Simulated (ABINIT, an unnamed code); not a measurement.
# H (I4/mmm): response to strain, field and displacements, part 3 of 3

How stiff is H (I4/mmm), and how do its ions respond?

ABINIT 10.8.3; DFT LDA, scalar-relativistic, plane waves, PseudoDojo norm-conserving pseudopotentials.

So far. Step 5 (Zone-centre response): The acoustic modes at Γ come out as far as 0.3 cm⁻¹ from zero, where they should vanish, a small numerical error; the Born charges miss their sum rule by 1.6e-8 e, which is good. Step 6 (Modes with the sum rule): The rule moves no optical mode by more than 0.1 cm⁻¹.

### 8. Finite strains in the unnamed code

Finite strains of the cell give the same constants by another road.

This step: DFT LDA, scalar-relativistic, plane waves, PseudoDojo norm-conserving pseudopotentials (unnamed code).

The input, input.yaml:

```yaml
crystal:
  lattice:
    - [-1.4069235878, 1.4069235878, 1.9302916662]
    - [1.4069235878, -1.4069235878, 1.9302916662]
    - [1.4069235878, 1.4069235878, -1.9302916662]
  atoms:
    - { symbol: H, position: [0.9002639384, 0.9002639384, 0.0] }
    - { symbol: H, position: [0.0997360616, 0.0997360616, 0.0] }
kpoints:
  mp_grid: { grid: [12, 12, 12] }
hamiltonian:
  xc: lda
  pseudopotentials: { kind: nc, accuracy: standard }
scf:
  occupations: { method: fixed }
output:
  forces: true
  stress: true
  eigenvalues: true
basis:
  ecutwfc: 1061.244
elastic:
  mode: relaxed_ion
```

Started as:

```
$ dft run input.yaml --threads 2 --pin off --max-ram 4096MiB --backend cpu --events-out ev --progress --plain --runs-dir out
```

Numbers of over 12 decimals in the logs are rounded to 6 here.

What it wrote:

```text
Engine: dft, aarch64-unknown-linux-gnu
Pseudopotentials: kind: nc
Pseudopotential: H, nc, valence charge 1, recommended cutoff 1006.821291 eV (normal), H.nc.paw (PseudoDojo's, or run here from an input of PseudoDojo's; its table is named by hamiltonian.pseudopotentials.accuracy)
Functional definition: SPW92
  exchange = slater_x
  correlation = pw_c
Crystal: 2 atoms, lattice volume = 15.284 Å³
Basis set: ecut = 1061.244 eV, 1219 PW (Γ)
Bands: 5, of which v1, the nominal top of the filled ones, is band 1 counted from 1 (0 counted from 0)
Symmetry: 16 space group operations
Space group: I4/mmm (ITA 139), of the structure as read, at distance tolerance 2.5e-5 Å
k-points: 163 of 1728
Non-local potential: H, projectors of the file, l = 0: 2, l = 1: 1
Initial density: superposition of atomic densities (chi_scale 0.1, normalization cell)
Initial wavefunctions: pseudopotential atomic-orbital guess
Functional: x = slater, c = lda
SCF iter   1: F=—  HF=-31.560558 eV  |F-HF|=—  |Δ(HF+E_count)|=         —  Δρ=1.06e-1  dr2=1.25e0  ethr=3.10e-3  ⟨swp⟩=3.9  Hψ=6571  notcnv=0  defer=243
preconditioner: auto → none  [insulator: Δε(μ)=8.658 eV  Ē_g=19.733 eV  n_scr=0 (ndim 8)  ℏωp=13.4 eV  f_vac=0.000  ε∞_Penn≈1.5]
SCF iter   2: F=—  HF=-31.137437 eV  |F-HF|=—  |Δ(HF+E_count)|=   4.23e-1  Δρ=3.94e-2  dr2=1.75e-1  ethr=3.10e-3  ⟨swp⟩=3.3  Hψ=2657  notcnv=0  defer=319
SCF iter   3: F=—  HF=-31.067374 eV  |F-HF|=—  |Δ(HF+E_count)|=   7.01e-2  Δρ=1.20e-3  dr2=8.77e-5  ethr=3.10e-3  ⟨swp⟩=3.1  Hψ=1420  notcnv=0  defer=320
SCF iter   4: F=—  HF=-31.067367 eV  |F-HF|=—  |Δ(HF+E_count)|=   7.16e-6  Δρ=1.48e-4  dr2=2.86e-6  ethr=4.38e-6  ⟨swp⟩=2.7  Hψ=1239  notcnv=0  defer=323
SCF iter   5: F=—  HF=-31.067367 eV  |F-HF|=—  |Δ(HF+E_count)|=   6.23e-7  Δρ=1.04e-5  dr2=1.00e-8  ethr=1.43e-7  ⟨swp⟩=1.7  Hψ=934  notcnv=0  defer=105
SCF iter   6: F=—  HF=-31.067367 eV  |F-HF|=—  |Δ(HF+E_count)|=   1.63e-8  Δρ=1.08e-6  dr2=7.25e-11  ethr=5.00e-10  ⟨swp⟩=1.6  Hψ=905  notcnv=0  defer=40
SCF iter   7: F=—  HF=-31.067367 eV  |F-HF|=—  |Δ(HF+E_count)|=  1.14e-11  Δρ=8.89e-8  dr2=1.03e-12  ethr=3.62e-12  ⟨swp⟩=1.6  Hψ=914  notcnv=0  defer=40
SCF iter   8: F=-31.067367 eV  HF=-31.067367 eV  |F-HF|=1.07e-14  |Δ(HF+E_count)|=  1.95e-13  Δρ=8.53e-9  dr2=8.53e-15  ethr=1.00e-12  ⟨swp⟩=5.8  Hψ=3922  notcnv=0
the search or the solves at the SCF's close seem to have found levels that the self-consistency loop had missed (the run counts 1). By its estimate they hold under 1e-12 electrons; where the run keeps them, the occupations were computed again with them
SCF 1 converged in 8 iterations: F = -31.067367 eV  dr2 = 8.53e-15
relax step   1: F+E_penalty+E_count = -31.06736735 eV  Δ(F+E_penalty+E_count) = +0.000e0 eV  max|allowed force component| = 8.669e-5 eV/Å  Δτ_max = 0.0000 Å  (8 SCF iters, accepted)
Initial density: handed on by an earlier stage of this run
Initial wavefunctions: pseudopotential atomic-orbital guess (no wavefunctions were taken with the density)
iter 1 solved again at ethr=8.75e-8 eV; its pass at ethr=3.10e-3 eV (dr2=1.75e-6 eV) is discarded
SCF iter   1: F=—  HF=-31.067367 eV  |F-HF|=—  |Δ(HF+E_count)|=         —  Δρ=1.00e-6  dr2=9.02e-11  ethr=8.75e-8  ⟨swp⟩=2.2  Hψ=8840  notcnv=0  defer=284
eigensolver tolerance schedule: the retry pair's looser diagonalisation over-reported the residual by 19389.60 of it (diagonalisation noise at 1.21 of the residual, at the tolerance the schedule requests for it); recorded, not acted on — ethr = c·dr2/N_el stays at c = 1.0e-1
preconditioner: auto → none  [insulator: Δε(μ)=7.192 eV  Ē_g=18.689 eV  n_scr=0 (ndim 8)  ℏωp=13.4 eV  f_vac=0.000  ε∞_Penn≈1.5]
SCF iter   2: F=—  HF=-31.067367 eV  |F-HF|=—  |Δ(HF+E_count)|=   3.48e-8  Δρ=4.74e-7  dr2=1.45e-11  ethr=4.51e-12  ⟨swp⟩=2.6  Hψ=1080  notcnv=0  defer=59
SCF iter   3: F=-31.067367 eV  HF=-31.067367 eV  |F-HF|=2.84e-14  |Δ(HF+E_count)|=  4.79e-12  Δρ=3.98e-8  dr2=8.66e-14  ethr=1.00e-12  ⟨swp⟩=3.4  Hψ=2429  notcnv=0
SCF 2 converged in 3 iterations: F = -31.067367 eV  dr2 = 8.66e-14
relax step   2: F+E_penalty+E_count = -31.06736735 eV  Δ(F+E_penalty+E_count) = -1.223e-10 eV  max|allowed force component| = 4.881e-6 eV/Å  Δτ_max = 0.0000 Å  (3 SCF iters, accepted)
iter 1 solved again at ethr=8.62e-8 eV; its pass at ethr=3.10e-3 eV (dr2=1.72e-6 eV) is discarded
SCF iter   1: F=—  HF=-31.067367 eV  |F-HF|=—  |Δ(HF+E_count)|=         —  Δρ=2.20e-7  dr2=1.75e-12  ethr=8.62e-8  ⟨swp⟩=2.2  Hψ=8840  notcnv=0  defer=284
eigensolver tolerance schedule: the retry pair's looser diagonalisation over-reported the residual by 987291.45 of it (diagonalisation noise at an unbounded share of the residual, at the tolerance the schedule requests for it); recorded, not acted on — ethr = c·dr2/N_el stays at c = 1.0e-1
SCF iter   2: F=—  HF=-31.067367 eV  |F-HF|=—  |Δ(HF+E_count)|=   1.05e-8  Δρ=8.96e-8  dr2=2.70e-13  ethr=8.73e-14 (applied; sched 1.00e-12)  ⟨swp⟩=3.3  Hψ=1197  notcnv=0  defer=59
SCF iter   3: F=—  HF=-31.067367 eV  |F-HF|=—  |Δ(HF+E_count)|=  1.07e-13  Δρ=5.75e-8  dr2=1.12e-13  ethr=1.00e-12  ⟨swp⟩=4.8  Hψ=3803  notcnv=0
SCF iter   4: F=-31.067367 eV  HF=-31.067367 eV  |F-HF|=2.13e-14  |Δ(HF+E_count)|=  4.97e-14  Δρ=1.48e-8  dr2=7.47e-15  ethr=1.00e-12  ⟨swp⟩=3.4  Hψ=1526  notcnv=0
SCF 3 converged in 4 iterations: F = -31.067367 eV  dr2 = 7.47e-15
Crystal: 2 atoms, lattice volume = 15.222 Å³
Symmetry: 8 space group operations
k-points: 280 of 1728
iter 1 solved again at ethr=4.69e-6 eV; its pass at ethr=3.10e-3 eV (dr2=9.38e-5 eV) is discarded
SCF iter   1: F=—  HF=-31.067370 eV  |F-HF|=—  |Δ(HF+E_count)|=         —  Δρ=9.34e-4  dr2=7.33e-5  ethr=4.69e-6  ⟨swp⟩=2.4  Hψ=14931  notcnv=0  defer=500
preconditioner: auto → none  [insulator: Δε(μ)=7.164 eV  Ē_g=18.711 eV  n_scr=0 (ndim 8)  ℏωp=13.5 eV  f_vac=0.000  ε∞_Penn≈1.5]
SCF iter   2: F=—  HF=-31.067356 eV  |F-HF|=—  |Δ(HF+E_count)|=   1.40e-5  Δρ=3.96e-4  dr2=1.27e-5  ethr=3.66e-6  ⟨swp⟩=1.0  Hψ=1400  notcnv=0  defer=110
SCF iter   3: F=—  HF=-31.067354 eV  |F-HF|=—  |Δ(HF+E_count)|=   1.55e-6  Δρ=3.21e-5  dr2=9.15e-8  ethr=6.33e-7  ⟨swp⟩=1.1  Hψ=1441  notcnv=0  defer=6
SCF iter   4: F=—  HF=-31.067355 eV  |F-HF|=—  |Δ(HF+E_count)|=   1.88e-7  Δρ=1.56e-6  dr2=1.41e-10  ethr=4.57e-9  ⟨swp⟩=1.6  Hψ=1555  notcnv=0  defer=1
SCF iter   5: F=—  HF=-31.067355 eV  |F-HF|=—  |Δ(HF+E_count)|=  3.99e-11  Δρ=8.84e-8  dr2=4.76e-13  ethr=7.07e-12  ⟨swp⟩=1.9  Hψ=1641  notcnv=0  defer=1
SCF iter   6: F=-31.067355 eV  HF=-31.067355 eV  |F-HF|=1.42e-14  |Δ(HF+E_count)|=  2.17e-13  Δρ=4.05e-9  dr2=1.08e-15  ethr=1.00e-12  ⟨swp⟩=4.1  Hψ=2839  notcnv=0
[...]
SCF iter   1: F=—  HF=-31.067361 eV  |F-HF|=—  |Δ(HF+E_count)|=         —  Δρ=4.75e-4  dr2=1.79e-5  ethr=9.82e-7  ⟨swp⟩=2.2  Hψ=15102  notcnv=0  defer=511
SCF iter   2: F=—  HF=-31.067364 eV  |F-HF|=—  |Δ(HF+E_count)|=   3.42e-6  Δρ=2.41e-4  dr2=4.68e-6  ethr=8.97e-7  ⟨swp⟩=1.0  Hψ=1400  notcnv=0  defer=61
SCF iter   3: F=—  HF=-31.067365 eV  |F-HF|=—  |Δ(HF+E_count)|=   1.21e-6  Δρ=9.90e-7  dr2=4.00e-11  ethr=2.34e-7  ⟨swp⟩=1.0  Hψ=1400  notcnv=0  defer=6
SCF iter   4: F=—  HF=-31.067365 eV  |F-HF|=—  |Δ(HF+E_count)|=   4.36e-8  Δρ=4.65e-8  dr2=9.16e-14  ethr=1.00e-12  ⟨swp⟩=5.7  Hψ=3284  notcnv=0
SCF iter   5: F=-31.067365 eV  HF=-31.067365 eV  |F-HF|=7.11e-15  |Δ(HF+E_count)|=  1.10e-13  Δρ=6.04e-9  dr2=1.37e-15  ethr=1.00e-12  ⟨swp⟩=1.9  Hψ=3697  notcnv=0
SCF 57 converged in 5 iterations: F = -31.067365 eV  dr2 = 1.37e-15
relax step   1: F+E_penalty+E_count = -31.06736521 eV  Δ(F+E_penalty+E_count) = +0.000e0 eV  max|allowed force component| = 3.616e-6 eV/Å  Δτ_max = 0.0000 Å  (5 SCF iters, accepted)
iter 1 solved again at ethr=1.00e-12 eV; its pass at ethr=3.10e-3 eV (dr2=1.73e-15 eV) is discarded
SCF iter   1: F=—  HF=-31.067365 eV  |F-HF|=—  |Δ(HF+E_count)|=         —  Δρ=6.04e-9  dr2=1.37e-15  ethr=1.00e-12  ⟨swp⟩=1.0  Hψ=12951  notcnv=0
SCF iter   2: F=-31.067365 eV  HF=-31.067365 eV  |F-HF|=1.42e-14  |Δ(HF+E_count)|=  1.78e-14  Δρ=3.10e-9  dr2=3.62e-16  ethr=1.00e-12  ⟨swp⟩=3.0  Hψ=2533  notcnv=0
SCF 58 converged in 2 iterations: F = -31.067365 eV  dr2 = 3.62e-16
SCF converged after 4 iterations
Free energy (F): -31.067367 eV
Harris-Foulkes:  -31.067367 eV  (|F-HF|=2.13e-14)
Internal energy: -31.067367 eV  (E = F + TS)
E sigma→0 (E₀):  -31.067367 eV
Fermi energy:    -6.127314 eV
--- Per-component energies (eV) ---
  E_band       = -15.713941
  E_kinetic    = 28.985952
  E_local      = -30.621894  (includes V_loc(G=0)·N_el)
  E_nonlocal   = -4.990153
  E_hartree    = 7.129515
  E_xc         = -17.877276
  E_vxc        = -23.346876  (∫ρ·V_xc dr)
  E_ewald      = -13.693511
  E_smearing   = -0.000000  (= −TS)
  E_closure    = 0.000000  (closes the sum)
  Σ components = -31.067367   (vs F -31.067367, Δ=0.00e0)
--- Forces (eV/Å), atoms counted from 1 ---
  atom   1  H     -0.00000000    -0.00000000    -0.00000507
  atom   2  H      0.00000000    -0.00000000     0.00000507
  max |Σ_I F_I| component: 7.81e-18 eV/Å
--- Stress (GPa, compression-positive) ---
        0.008990      -0.000000      -0.000000
       -0.000000       0.008990       0.000000
       -0.000000       0.000000       0.005054
  P = ⅓ Tr σ = 0.0077 GPa (0.077 kbar)
--- Band table (eV; the first three rows and the last of 163) ---
  k-point 0: bands = ["-10.9619", "10.4781", "13.0059", "21.3425", "21.3425"]
  k-point 1: bands = ["-10.7673", "9.8977", "12.4277", "19.7813", "20.8542"]
  k-point 2: bands = ["-10.2001", "8.5769", "11.1855", "17.6703", "18.5575"]
  k-point 162: bands = ["-6.1273", "1.5745", "9.5274", "12.2878", "12.2878"]
--- Elastic constants: 4 strain directions × 4 members + reference (group order 16) ---
  dense FFT box of the reference and of every strained cell: 30×30×30
  strains applied: 11, 33, 23, 12; error gains: componentwise 1.00 (the most a stress slope's error grows in a printed constant), spectral 1.41 (1 for all six strains in a standard setting)
  reference relaxed by the batch: 2 steps; max|allowed force component| 8.67e-5 eV/Å at the deck's positions, 4.88e-6 at the last accepted step, 5.07e-6 by the solve of record
  largest displacement 1.3e-6 Å; the constants are those of the deck's cell at these positions:
  atoms:
    - { symbol: H, position: [0.900264, 0.900264, 0] }
    - { symbol: H, position: [0.099736, 0.099736, 0] }
  C = ∂σ_k/∂η_j (tension-positive GPa; Voigt order 11 22 33 23 13 12):
        12.170      0.413      3.859      0.000     -0.000      0.000
         0.413     12.170      3.859      0.000     -0.000      0.000
         3.822      3.822     10.129      0.000     -0.000     -0.000
         0.000     -0.000      0.000      6.127     -0.000      0.000
        -0.000      0.000      0.000     -0.000      6.127     -0.000
         0.000     -0.000     -0.000     -0.000      0.000      2.882
  reference stress σ⁰ (GPa):     -0.009     -0.009     -0.005     -0.000      0.000      0.000
  C* (energy form; C + prestress term) asymmetry max|C*_kj − C*_jk| = 3.309e-2 GPa — a small one proves nothing (zero by symmetry where the batch's group is 432, −43m or m−3m); a large one is finite-difference/SCF noise where every solve meets its electron count
  moduli (Voigt/Reuss/Hill, GPa): K = 5.63/5.60/5.62   G = 4.79/4.21/4.50   E = 10.65   ν = 0.184
  mechanically stable: yes (min eigenvalue of sym C = 2.88 GPa)
  the stresses are not corrected for the forces that the relaxations left standing (`elastic.f_tol`)
  strain η (Voigt 11):  stress-route row diagonal C_11 = 12.17 GPa, energy-path curvature d²(F+E_count+ΔE)/dδ²/Ω₀ = 12.15 GPa
    cells at ±δ against ±2δ: C31 3.83 and 3.84 GPa, apart by 0.12 % of the column's largest entry
         δ    σ_11 (GPa)             F (eV)   n_scf  n_hpsi   n_pw
    -4.000e-3      -0.0588         -31.0673545       2   18383   1219   relax 2 steps, max|allowed force component| 9.98e-8 eV/Å
    -2.000e-3      -0.0336         -31.0673633       2   18310   1220   relax 2 steps, max|allowed force component| 5.51e-6 eV/Å
     2.000e-3       0.0151         -31.0673666       2   18326   1220   relax 2 steps, max|allowed force component| 5.71e-6 eV/Å
     4.000e-3       0.0385         -31.0673616       2   18351   1231   relax 2 steps, max|allowed force component| 1.05e-5 eV/Å
  strain η (Voigt 33):  stress-route row diagonal C_33 = 10.13 GPa, energy-path curvature d²(F+E_count+ΔE)/dδ²/Ω₀ = 10.10 GPa
    cells at ±δ against ±2δ: C33 10.11 and 10.06 GPa, apart by 0.52 % of the column's largest entry
         δ    σ_33 (GPa)             F (eV)   n_scf  n_hpsi   n_pw
    -4.000e-3      -0.0458         -31.0673574       2   10697   1219   relax 4 steps, max|allowed force component| 1.80e-8 eV/Å
    -2.000e-3      -0.0254         -31.0673646       2   10793   1219   relax 3 steps, max|allowed force component| 1.41e-5 eV/Å
     2.000e-3       0.0150         -31.0673666       2   10788   1235   relax 3 steps, max|allowed force component| 1.21e-5 eV/Å
     4.000e-3       0.0347         -31.0673618       2   10818   1235   relax 3 steps, max|allowed force component| 4.61e-5 eV/Å
  strain η (Voigt 23):  stress-route row diagonal C_44 = 6.13 GPa, energy-path curvature d²(F+E_count+ΔE)/dδ²/Ω₀ = 5.97 GPa
    cells at ±δ against ±2δ: C44 6.07 and 5.88 GPa, apart by 3.00 % of the column's largest entry
         δ    σ_23 (GPa)             F (eV)   n_scf  n_hpsi   n_pw
    -4.000e-3      -0.0235         -31.0673629       2   31168   1220   relax 4 steps, max|allowed force component| 4.46e-5 eV/Å
    -2.000e-3      -0.0121         -31.0673663       2   31162   1220   relax 3 steps, max|allowed force component| 4.54e-5 eV/Å
     2.000e-3       0.0121         -31.0673663       2   31139   1220   relax 3 steps, max|allowed force component| 4.54e-5 eV/Å
     4.000e-3       0.0235         -31.0673629       2   31144   1220   relax 4 steps, max|allowed force component| 4.46e-5 eV/Å
  strain η (Voigt 12):  stress-route row diagonal C_66 = 2.88 GPa, energy-path curvature d²(F+E_count+ΔE)/dδ²/Ω₀ = 2.88 GPa
    cells at ±δ against ±2δ: C66 2.88 and 2.88 GPa, apart by 0.11 % of the column's largest entry
         δ    σ_12 (GPa)             F (eV)   n_scf  n_hpsi   n_pw
    -4.000e-3      -0.0115         -31.0673652       2   18294   1220   relax 1 steps, max|allowed force component| 3.62e-6 eV/Å
    -2.000e-3      -0.0058         -31.0673670       2   18358   1220   relax 1 steps, max|allowed force component| 4.88e-6 eV/Å
     2.000e-3       0.0058         -31.0673670       2   18356   1220   relax 1 steps, max|allowed force component| 4.87e-6 eV/Å
     4.000e-3       0.0115         -31.0673652       2   18282   1220   relax 1 steps, max|allowed force component| 3.62e-6 eV/Å
```

Run time: 2.5 min. Hardware: 2 threads of Arm Neoverse N1, shared host; peak memory 0.38 GiB; 5 min of CPU time.

This step gave:

```
pressure : 0.007678 GPa
```

The Voigt bulk modulus by finite strains is 5.628 GPa.

### 9. Side by side

The two runs side by side. Further quantities:

```tsv
quantity	ABINIT	unnamed code
C11 (GPa)	12.16	12.17
C13 (GPa)	3.85	3.86
C22 (GPa)	12.16	12.17
C23 (GPa)	3.85	3.86
C33 (GPa)	10.1	10.13
C44 (GPa)	5.89	6.13
C55 (GPa)	5.89	6.13
C66 (GPa)	2.88	2.88
```

### 10. Summary of results

| Item | Value |
| --- | --- |
| space group after relaxation | I4/mmm |
| volume per atom | 7.64 Å³ |
| highest optical zone-centre mode (no LO-TO term) | 4072 cm⁻¹ |
| lowest optical zone-centre mode | 215.0 cm⁻¹ |
| mean high-frequency dielectric constant | 2.01 |
| C11, C33, C44, C12 (relaxed ions) | 12.16, 10.1, 5.89, 0.4 GPa |
| imaginary optical modes at the zone centre (no q mesh in this session) | none |

What this shows: H (I4/mmm) has a bulk modulus of 5.624 GPa (Voigt mean, relaxed ions). With an inversion centre the piezoelectric tensor vanishes by symmetry. At the LDA level the optical modes of H (I4/mmm) at the zone centre run from 215 to 4072 cm⁻¹. Letting the ions relax under strain lowers the stiffness by up to 190 GPa. Strain response and finite strains agree within 2.0 % of the largest constant. These are harmonic frequencies at zero temperature: anharmonic shifts and linewidths and thermal expansion are left out. The structure comes from a database by way of an earlier relaxation and need not be the phase that is stable at ambient conditions.

[Host names and launcher messages were left out of these logs when they were recorded.]

[Logs are printed without paths, hosts, clocks, repeated set-up lines and the standing remarks that a program may print on its own settings, such as how far it seeks lower states.]

[Hosts, paths, dates, database ids (printed as entryN), source tags and the programs' standing remarks are cut or masked in the printed files.]
